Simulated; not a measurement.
# AlNi (Pm-3m) under biaxial strain in the (001) plane

Wanted: the shifts of the zone-centre modes of AlNi (Pm-3m) with strain.

Calculated with an electronic-structure code; DFT LDA, scalar-relativistic, plane waves, PAW; PAW set soft_1.

The database entry behind the starting cell differs from later determinations by our own check (about 0.2 % short), so it need not match the best structure at ambient conditions.

## Step 1: The starting structure

The structure is cubic, space group Pm-3m (No. 221). The conventional cell has a = 2.881 Å, b = 2.881 Å, c = 2.881 Å, α = 90.00°, β = 90.00°, γ = 90.00°. Al has 8 Ni at 2.50 Å nearest. Nearest to Ni lie 8 Al at 2.50 Å. Farther neighbours are not listed.

## Step 2: A rough relaxation first

The start is far from rest, so a relaxation with loose tolerances brings it close first.

The input, input.yaml:

```yaml
crystal:
  lattice:
    - [2.881, 0.0, 0.0]
    - [0.0, 2.881, 0.0]
    - [0.0, 0.0, 2.881]
  atoms:
    - { symbol: Al, position: [0.0, 0.0, 0.0] }
    - { symbol: Ni, position: [0.5, 0.5, 0.5] }
kpoints:
  mp_grid: { grid: [8, 8, 8] }
hamiltonian:
  xc: lda
  pseudopotentials: { kind: paw, paw: { folder: soft_1 }, xc_functional: pbe }
scf:
  occupations: { method: gaussian, width: 0.1 }
output:
  forces: true
  stress: true
  eigenvalues: true
relax:
  adjacent_minimum: "off"
  f_tol: 0.05
  max_steps: 80
  cell: { stress_tol: 0.5 }
```

The run is started by

```
dft run input.yaml --threads 4 --pin off --max-ram 10240MiB --backend cpu --events-out ev --progress --plain --runs-dir out
```

Numbers of over 12 decimals in the logs are rounded to 6 here.

Output:

```text
The last accepted step is kept in <dir> (removed where the run ends without a failure and the disk answers)
Engine: dft, aarch64-unknown-linux-gnu
Pseudopotentials: kind: paw
Pseudopotential: Al, paw, valence charge 3, recommended cutoff 420 eV (normal), soft_1/Al.paw
Pseudopotential: Ni, paw, valence charge 18, recommended cutoff 420 eV (normal), soft_1/Ni.paw
Functional definition: SPW92
[...]
--- Relaxed structure (3 steps of the walk, 3 accepted, 1 SCFs on fresh bases) ---
  F+E_penalty+E_count = -6287.66991959 eV   max|allowed force component| = 3.057e-30 eV/Å   (the final SCF, on the basis selected at the relaxed cell)
  cell:  # Å, volume = 22.7002 Å³
    - [2.831458, 0, 0]
    - [0, 2.831458, 0.0]
    - [0, 0.0, 2.831458]
  atoms:
    - { symbol: Al, position: [0, 0, 0] }
    - { symbol: Ni, position: [0.5, 0.5, 0.5] }
[key lines of the parts left out:]
SCF converged after 8 iterations
Free energy (F): -6287.669920 eV
Fermi energy:    14.366735 eV
P = ⅓ Tr σ = 0.2934 GPa (2.934 kbar)
```

The job ended after 1.1 s (4 threads of Arm Neoverse V2, shared host; peak memory 0.28 GiB; 3.3 s of CPU time).

This run has no spin polarisation, although Ni can carry a moment.

Relaxation path:

```tsv
step	energy less that of the first step (eV)	largest force component (eV/Å)	pressure (GPa)	volume (Å³)
1	0.0000	0.0000	-8.41	23.91
2	-0.0276	0.0000	-3.44	23.18
3	-0.0325	0.0000	0.32	22.70
4*	-0.0323	0.0000	0.29	22.70
```

Relaxation steps marked * repeat the geometry before them on a plane-wave basis chosen anew for their cell, so energy and pressure can jump there.

The run keeps the 48 symmetry operations that it works with, so distortions that break them were not tested.

```tsv
conventional cell, symmetrised	before	after	change
a (Å)	2.881	2.831	-1.7 %
b (Å)	2.881	2.831	-1.7 %
c (Å)	2.881	2.831	-1.7 %
volume (Å³/atom)	11.96	11.35	-5.1 %
```

The relaxed structure:

```xyz
2
Lattice="2.8315 0.0000 0.0000 0.0000 2.8315 0.0000 0.0000 0.0000 2.8315" Properties=species:S:1:pos:R:3 pbc="T T T"
Al    0.0000    0.0000    0.0000
Ni    1.4157    1.4157    1.4157
```

Numbers from this step:

| Property | Result |
| --- | --- |
| pressure | 0.2934 GPa |
| volume per atom | 11.35 Å³ |
| gap on the k-mesh | 0 eV |

In this step the volume went from 11.96 to 11.35 Å³/atom.

## Step 3: Bringing the structure to rest

Harmonic phonons are second derivatives at a point where the forces vanish, and they are wanted at zero stress, so atoms and cell are relaxed first.

input.yaml, the sections that differ from step 2:

```yaml
crystal:
  lattice:
    - [2.8314583044, 0.0, 0.0]
    - [0.0, 2.8314583044, 0.0]
    - [0.0, 0.0, 2.8314583044]
  atoms:
    - { symbol: Al, position: [0.0, 0.0, 0.0] }
    - { symbol: Ni, position: [0.5, 0.5, 0.5] }
kpoints:
  mp_grid: { grid: [14, 14, 14] }
output:
  forces: true
  stress: true
  eigenvalues: true
  write_density: true
  write_potential: true
  elf: true
  volumetric_format: npy
relax:
  adjacent_minimum: "off"
  f_tol: 0.005
  max_steps: 80
  cell: { stress_tol: 0.05 }
# hamiltonian, scf: as in step 2
```

Output:

```text
[...]
Crystal: 2 atoms, lattice volume = 22.700 Å³
Basis set: ecut = 420 eV, 461 PW (Γ)
Bands: 15, of which v1, the nominal top of the filled ones, is band 11 counted from 1 (10 counted from 0)
Symmetry: 48 space group operations
[...]
k-points: 120 of 2744
[...]
SCF iter   1: F=—  HF=-6288.056475 eV  |F-HF|=—  |Δ(HF+E_count)|=         —  Δρ=7.26e-2  dr2=1.29e0  ethr=3.10e-3  ⟨swp⟩=4.1  Hψ=8015  notcnv=0
[...]
SCF iter   8: F=-6287.674480 eV  HF=-6287.674480 eV  |F-HF|=2.97e-9  |Δ(HF+E_count)|=   9.21e-8  Δρ=4.40e-6  dr2=2.55e-9  ethr=4.76e-10  ⟨swp⟩=9.4  Hψ=11917  notcnv=0
SCF 1 converged in 8 iterations: F = -6287.674480 eV  dr2 = 2.55e-9
[...]
relax step   1: F+E_penalty+E_count = -6287.67448041 eV  Δ(F+E_penalty+E_count) = +0.000e0 eV  max|allowed force component| = 9.032e-29 eV/Å  Δτ_max = 0.0000 Å  P = +0.159 GPa  Ω = 22.700 Å³  (8 SCF iters, dr2 threshold 1.00e-7 eV, accepted)
Crystal: 2 atoms, lattice volume = 22.711 Å³
[...]
SCF iter   6: F=-6287.674485 eV  HF=-6287.674485 eV  |F-HF|=9.09e-13  |Δ(HF+E_count)|=  2.73e-12  Δρ=1.52e-9  dr2=2.09e-16  ethr=1.00e-12  ⟨swp⟩=3.3  Hψ=6657  notcnv=0
SCF 2 converged in 6 iterations: F = -6287.674485 eV  dr2 = 2.09e-16
relax step   2: F+E_penalty+E_count = -6287.67448476 eV  Δ(F+E_penalty+E_count) = -4.353e-6 eV  max|allowed force component| = 8.835e-29 eV/Å  Δτ_max = 0.0000 Å  P = +0.070 GPa  Ω = 22.711 Å³  energy of the carried Pulay correction = -3.378e-6 eV  (6 SCF iters, accepted)
Crystal: 2 atoms, lattice volume = 22.720 Å³
[...]
SCF iter   6: F=-6287.674484 eV  HF=-6287.674484 eV  |F-HF|=1.82e-12  |Δ(HF+E_count)|=  1.82e-12  Δρ=1.11e-9  dr2=1.01e-16  ethr=1.00e-12  ⟨swp⟩=3.1  Hψ=6605  notcnv=0
SCF 3 converged in 6 iterations: F = -6287.674484 eV  dr2 = 1.01e-16
relax step   3: F+E_penalty+E_count = -6287.67448397 eV  Δ(F+E_penalty+E_count) = +7.874e-7 eV  max|allowed force component| = 5.193e-30 eV/Å  Δτ_max = 0.0000 Å  P = +0.000 GPa  Ω = 22.720 Å³  energy of the carried Pulay correction = -6.023e-6 eV  (6 SCF iters, accepted)
[...]
SCF iter   8: F=-6287.674491 eV  HF=-6287.674491 eV  |F-HF|=0.00e0  |Δ(HF+E_count)|=  9.09e-13  Δρ=4.94e-11  dr2=2.39e-19  ethr=1.00e-12  ⟨swp⟩=1.4  Hψ=4174  notcnv=0
SCF 4 converged in 8 iterations: F = -6287.674491 eV  dr2 = 2.39e-19
relax step   4: F+E_penalty+E_count = -6287.67449129 eV  Δ(F+E_penalty+E_count) = -7.318e-6 eV  max|allowed force component| = 5.358e-30 eV/Å  Δτ_max = 0.0000 Å  P = +0.001 GPa  Ω = 22.720 Å³  stress off target by 9.52e-4 GPa  SCF on the basis re-selected at this cell (its energy is not comparable with the rows above)  (8 SCF iters)
basis re-selected at this cell: Δ(F+E_penalty+E_count) = -7.318e-6 eV, ΔP = +0.001 GPa vs the last step (what re-selecting the basis moved, of the pressure what is left beyond the Pulay correction that the steps carried, after the strain that the cell walked since its last selection, with what the two solves' SCF thresholds leave and, on support functions, any second-order correction that the steps lacked; it is no m [...]
SCF converged after 8 iterations
Free energy (F): -6287.674491 eV
[...]
Internal energy: -6287.669568 eV  (E = F + TS)
E sigma→0 (E₀):  -6287.672030 eV
Entropy (-TS):   -0.004924 eV (-2.462 meV/atom)
Fermi energy:    14.396770 eV
[...]
--- Stress (GPa, compression-positive) ---
        0.000952      -0.000000      -0.000000
       -0.000000       0.000952       0.000000
       -0.000000       0.000000       0.000952
  P = ⅓ Tr σ = 0.0010 GPa (0.010 kbar)
--- Band table (eV; the first three rows and the last of 120) ---
  k-point 0: bands = [... 7 lower, 12.7606, 12.7606, 12.7606, 20.0908, 20.0908, 20.0908, 22.7674, 22.7674]
  k-point 1: bands = [... 7 lower, 12.7165, 12.7165, 12.7654, 19.0984, 20.2191, 20.2191, 22.7684, 23.6672]
  k-point 2: bands = [... 7 lower, 12.5975, 12.5975, 12.7790, 17.4700, 20.5911, 20.5911, 22.7711, 24.9776]
  k-point 119: bands = [... 7 lower, 13.3652, 13.3652, 16.3681, 16.3681, 16.3681, 18.4721, 19.1532, 19.1532]
--- Relaxed structure (3 steps of the walk, 3 accepted, 1 SCFs on fresh bases) ---
[...]
cell:  # Å, volume = 22.7195 Å³
    - [2.832260, 0, 0.0]
    - [0, 2.832260, 0]
    - [0.0, 0, 2.832260]
  atoms:
    - { symbol: Al, position: [0, 0, 0] }
    - { symbol: Ni, position: [0.5, 0.5, 0.5] }
```

It took 2.4 s on 4 threads; peak memory 0.34 GiB.

Little changed from the start: no atom moved by 0.005 Å and no cell edge by 0.1 %.

This step gave:

* pressure: 9.52e-4 GPa
* volume per atom: 11.36 Å³

Electrostatic potential energy in the ac plane at fractional y = 0.000, with atoms of Al within 0.2 Å of it. With pseudopotentials it is smooth inside the atoms' cores, unlike the true potential.

Ten even steps from '_' (-3 eV) to '@' (27 eV):
```
@@@@==____::==++++==::____==@@
++==..____--++++++++--____..==
..______::==++++++++==::______
______::==++++****++++==::____
::::--==++++********++++==--::
====++++++************++++++==
++++++++****************++++++
++++++++****************++++++
====++++++************++++++==
::::--==++++********++++==--::
______::==++++****++++==::____
..______::==++++++++==::______
++==..____--++++++++--____..==
@@@@==____::==++++==::____==@@
@@@@++..__::==++++==::__..++@@
```
Columns run along a (2.8 Å; values clipped at the 3rd and 97th percentile), rows up along c (2.8 Å). Atoms in or near the plane, at fractional coordinates: Al at (0.00, 0.00).

Valence density in the ac plane at fractional y = 0.000, with atoms of Al within 0.2 Å of it. It is the smooth field of the valence electrons, not physical close to the nuclei.

Ten even steps from '0' (0.05 e/Å³) to '9' (0.25 e/Å³):
```
001479988997410
113689988998631
446899999999864
778999999999987
899999999999999
899999999999999
888999999999988
888999999999988
899999999999999
899999999999999
778999999999987
446899999999864
113689988998631
001479988997410
001478888887410
```
Columns run along a (2.8 Å), rows up along c (2.8 Å). Atoms in or near the plane, at fractional coordinates: Al at (0.00, 0.00).

ELF in the ac plane at fractional y = 0.000, with atoms of Al within 0.2 Å of it. It is the smooth field of the valence electrons, not physical close to the nuclei.

Ten even steps from '_' (0.00) to '@' (0.66):
```
::____..==**########**==..____
______--**############**--____
....--++######****######++--..
--==**######********######**==
****######****++++****######**
########****++++++++****######
######****++++++++++++****####
######****++++++++++++****####
########****++++++++****######
****######****++++****######**
--==**######********######**==
....--++######****######++--..
______--**############**--____
::____..==**########**==..____
@@::__..--**########**--..__::
```
Columns run along a (2.8 Å), rows up along c (2.8 Å). Atoms in or near the plane, at fractional coordinates: Al at (0.00, 0.00).

In this step the volume went from 11.35 to 11.36 Å³/atom.

## Step 4: Tight relaxation

Phonons need small forces and stress, so the relaxation is finished with tight tolerances on 16×16×16 k points.

The input, input.yaml:

```yaml
crystal:
  lattice:
    - [2.8322599917, 0.0, 0.0]
    - [0.0, 2.8322599917, 0.0]
    - [0.0, 0.0, 2.8322599917]
  atoms:
    - { symbol: Al, position: [0.0, 0.0, 0.0] }
    - { symbol: Ni, position: [0.5, 0.5, 0.5] }
kpoints:
  mp_grid: { grid: [16, 16, 16] }
hamiltonian:
  xc: lda
  pseudopotentials: { kind: paw, paw: { folder: soft_1 }, xc_functional: pbe }
scf:
  occupations: { method: methfessel_paxton, width: 0.2 }
output:
  forces: true
  stress: true
  eigenvalues: true
relax:
  adjacent_minimum: "off"
  f_tol: 0.001
  max_steps: 60
  cell: { stress_tol: 0.01 }
```

Output:

```text
[...]
Crystal: 2 atoms, lattice volume = 22.720 Å³
Basis set: ecut = 420 eV, 461 PW (Γ)
Bands: 15, of which v1, the nominal top of the filled ones, is band 11 counted from 1 (10 counted from 0)
Symmetry: 48 space group operations
[...]
k-points: 165 of 4096
[...]
k-point 164: bands = [... 7 lower, 13.3755, 13.3755, 16.3746, 16.3746, 16.3746, 18.4806, 19.1625, 19.1625]
--- Relaxed structure (3 steps of the walk, 3 accepted, 1 SCFs on fresh bases) ---
[...]
cell:  # Å, volume = 22.7113 Å³
    - [2.831917, 0, 0]
    - [0, 2.831917, 0]
    - [0, 0, 2.831917]
  atoms:
    - { symbol: Al, position: [0, 0, 0] }
    - { symbol: Ni, position: [0.5, 0.5, 0.5] }
[key lines of the parts left out:]
SCF converged after 3 iterations
Free energy (F): -6287.674530 eV
Fermi energy:    14.428828 eV
P = ⅓ Tr σ = 0.0011 GPa (0.011 kbar)
```

It took 2.7 s on 4 threads; peak memory 0.35 GiB; 9.3 s of CPU time.

Little changed from the start: no atom moved by 0.005 Å and no cell edge by 0.1 %.

Numbers from this step:

```yaml
pressure: 0.001143 GPa
```

The forces vanish by symmetry and the pressure is 0.001 GPa, within the tolerances set. The cell now holds 11.36 Å³/atom.

## Step 5: Zone-centre response at rest

The force constants come from the linear response of the density to a displacement.

The modes at rest are the reference of the series.

input.yaml, the sections that differ from step 4:

```yaml
crystal:
  lattice:
    - [2.8319166209, 0.0, 0.0]
    - [0.0, 2.8319166209, 0.0]
    - [0.0, 0.0, 2.8319166209]
  atoms:
    - { symbol: Al, position: [0.0, 0.0, 0.0] }
    - { symbol: Ni, position: [0.5, 0.5, 0.5] }
output:
  eigenvalues: true
phonons:
  method: dfpt
# kpoints, hamiltonian, scf: as in step 4
# relax: removed
```

Output:

```text
[...]
Crystal: 2 atoms, lattice volume = 22.711 Å³
Basis set: ecut = 420 eV, 461 PW (Γ), exchange–correlation on 40×40×40 points (8 copies of the dense FFT grid, shifted against one another)
Bands: 15, of which v1, the nominal top of the filled ones, is band 11 counted from 1 (10 counted from 0)
Symmetry: 48 space group operations
k-points: 405 of 4096 (irreducible under 8 space group operations, time reversal used)
[...]
SCF iter   1: F=—  HF=-6288.058628 eV  |F-HF|=—  |Δ(HF+E_count)|=         —  Δρ=7.31e-2  dr2=1.30e0  ethr=3.10e-3  ⟨swp⟩=4.0  Hψ=27016  notcnv=0
[...]
SCF iter   9: F=-6287.674529 eV  HF=-6287.674529 eV  |F-HF|=7.28e-12  |Δ(HF+E_count)|=  3.36e-10  S|Δr|=    0.00e0  Δρ=1.92e-7  dr2=4.77e-12  ethr=1.00e-12  ⟨swp⟩=5.3  Hψ=31082  notcnv=0
SCF 1 converged in 9 iterations: F = -6287.674529 eV  dr2 = 4.77e-12
[...]
DFPT response loops at Γ: preconditioner auto → Kerker (q_TF=auto, 2.693 Å⁻¹) (partly filled bands, converged f_vac=0.000); β = 1.00, the filter's whole step (`scf.mixing.beta` (0.50) is not read by the response loops under this deck's `scf.mixing.preconditioner`; to damp them name `kerker` or `kerker_dos`, under which they read `scf.mixing.beta`, and type it under 1.00, their step now; both keys bind the ground state too); Broyden in place of MSR1
SCF converged after 9 iterations
[...]
Free energy (F): -6287.674529 eV
[...]
Internal energy: -6287.675536 eV  (E = F + TS)
E sigma→0 (E₀):  -6287.674781 eV
Entropy (-TS):   0.001007 eV (0.503 meV/atom)
Fermi energy:    14.428827 eV
[...]
--- Band table (eV; the first three rows and the last of 405) ---
  k-point 0: bands = [... 7 lower, 12.7700, 12.7700, 12.7700, 20.0987, 20.0987, 20.0987, 22.7756, 22.7756]
  k-point 1: bands = [... 7 lower, 12.7360, 12.7360, 12.7738, 19.2954, 20.1971, 20.1971, 22.7762, 23.5090]
  k-point 2: bands = [... 7 lower, 12.6419, 12.6419, 12.7844, 17.8878, 20.4847, 20.4847, 22.7782, 24.6781]
  k-point 404: bands = [... 7 lower, 13.3755, 13.3755, 16.3746, 16.3746, 16.3746, 18.4806, 19.1625, 19.1625]
--- Phonons (Γ-DFPT): 2 representative perturbations + reference, on 405 of 4096 k-points (Σ response iterations 7) ---
  k mesh reduced under 8 symmetry operations, with k and −k counted as one. Each operation leaves every solved perturbation unchanged. A smaller set is not used because it would not reduce the number of displacements times k-points to solve
  ASR residual: 1.141e-4 → 0.000e0 eV/Å²; symmetrization residual: 1.215e-6 eV/Å²
  ASR residual per site (eV/Å²): 4.70e-6 1.14e-4
  Γ frequencies (cm⁻¹): 0.00 0.00 0.00 307.26 307.26 307.26
  non-analytic LO–TO correction: not included (Born effective charges unavailable; polar crystals: no LO–TO splitting at Γ)
```

It took 7.7 s on 4 threads; peak memory 0.66 GiB; 28 s of CPU time.

This step gave:

| Property | Result |
| --- | --- |
| sum-rule residual before enforcement | 1.14e-4 eV/Å² |
| point group | m-3m |
| highest optical mode at the zone centre (no LO-TO term) | 307.3 cm⁻¹ |
| lowest optical zone-centre mode | 307.3 cm⁻¹ |

Patterns of degenerate modes are one choice out of their space. The modes at Γ (shares of kinetic energy by element, %):

```tsv
mode	frequency (cm⁻¹)	symmetry	Al %	Ni %
1	0.0	acoustic	31	69
2	0.0	acoustic	31	69
3	0.0	acoustic	31	69
4	307.3	T1u	69	31
5	307.3	T1u	69	31
6	307.3	T1u	69	31
```

Displacements in mode 4 (307.3 cm⁻¹), the largest set to 1:
```
Al1  0.00  0.77  1.00
Ni2  0.00 -0.35 -0.46
```

Before it was imposed, the acoustic sum rule was missed by 1.1e-4 eV/Å². Small misses are needed for a sound result but don't prove that mesh and cutoff are converged. The lowest optical mode is real, 307 cm⁻¹.

## Step 6: A member of the series: biaxial strain of +4 % in the (001) plane

The cell takes a biaxial strain of +4 % in the (001) plane. The strained lengths are held, while the rest of the cell and the atoms relax.

input.yaml, the sections that differ from step 5:

```yaml
crystal:
  lattice:
    - [2.9451932857, 0.0, 0.0]
    - [0.0, 2.9451932857, 0.0]
    - [0.0, 0.0, 2.7361980264]
  atoms:
    - { symbol: Al, position: [0.0, 0.0, 0.0] }
    - { symbol: Ni, position: [0.5, 0.5, 0.5] }
output:
  forces: true
  stress: true
  eigenvalues: true
relax:
  adjacent_minimum: "off"
  f_tol: 0.001
  max_steps: 60
  cell: { stress_tol: 0.01, fix: [a, b, gamma] }
# kpoints, hamiltonian, scf: as in step 5
# phonons: removed
```

Output:

```text
[...]
Crystal: 2 atoms, lattice volume = 23.734 Å³
Basis set: ecut = 420 eV, 461 PW (Γ)
Bands: 15, of which v1, the nominal top of the filled ones, is band 11 counted from 1 (10 counted from 0)
Symmetry: 16 space group operations
[...]
k-points: 405 of 4096
[...]
k-point 404: bands = [... 7 lower, 12.7203, 12.9011, 15.7891, 15.7891, 15.9367, 17.6024, 17.7989, 18.7072]
--- Relaxed structure (5 steps of the walk, 5 accepted, 2 SCFs on fresh bases) ---
[...]
cell:  # Å, volume = 23.5075 Å³
    - [2.9451932857, 0.0, 0.0]
    - [0.0, 2.9451932857, 0.0]
    - [0.0, 0.0, 2.710062]
  atoms:
    - { symbol: Al, position: [0, 0, 0.0] }
    - { symbol: Ni, position: [0.5, 0.5, 0.5] }
[key lines of the parts left out:]
SCF converged after 4 iterations
Free energy (F): -6287.627394 eV
Fermi energy:    13.835487 eV
P = ⅓ Tr σ = -5.4446 GPa (-54.446 kbar)
```

It took 11 s on 4 threads; peak memory 0.43 GiB; 39 s of CPU time.

Step by step:

```tsv
step	energy less that of the first step (eV)	largest force component (eV/Å)	pressure (GPa)	volume (Å³)
1	0.0000	0.0000	-7.06	23.73
2	-0.0015	0.0000	-6.14	23.60
3	-0.0019	0.0000	-5.41	23.50
4	-0.0019	0.0000	-5.45	23.51
5*	-0.0019	0.0000	-5.45	23.51
6	-0.0019	0.0000	-5.44	23.51
7*	-0.0019	0.0000	-5.44	23.51
```

Relaxation steps marked * repeat the geometry before them on a plane-wave basis chosen anew for their cell, so energy and pressure can jump there.

The run keeps the 16 symmetry operations that it works with, so distortions that break them were not tested.

```tsv
conventional cell, symmetrised	before	after	change
a (Å)	2.945	2.945	-0.0 %
b (Å)	2.945	2.945	-0.0 %
c (Å)	2.736	2.710	-1.0 %
volume (Å³/atom)	11.87	11.75	-1.0 %
```

Final coordinates:

```cif
data_structure
_symmetry_space_group_name_H-M 'P 1'
_symmetry_Int_Tables_number 1
_cell_length_a 2.9452
_cell_length_b 2.9452
_cell_length_c 2.7101
_cell_angle_alpha 90.000
_cell_angle_beta 90.000
_cell_angle_gamma 90.000
_cell_volume 23.51
loop_
_atom_site_label
_atom_site_type_symbol
_atom_site_fract_x
_atom_site_fract_y
_atom_site_fract_z
_atom_site_occupancy
Al1 Al 0.00000 0.00000 0.00000 1
Ni2 Ni 0.50000 0.50000 0.50000 1
```

This step gave:

```
pressure        : -5.445 GPa
volume per atom : 11.75 Å³
```

The forces vanish by symmetry.

The cell shrank by 1.0 % in volume.

[end of part 1 of 2]

[Logs are printed without paths, hosts, clocks, repeated set-up lines and the standing remarks that a program may print on its own settings, such as how far it seeks lower states.]

[Hosts, paths, dates, database ids (printed as entryN), source tags and the programs' standing remarks are cut or masked in the printed files.]
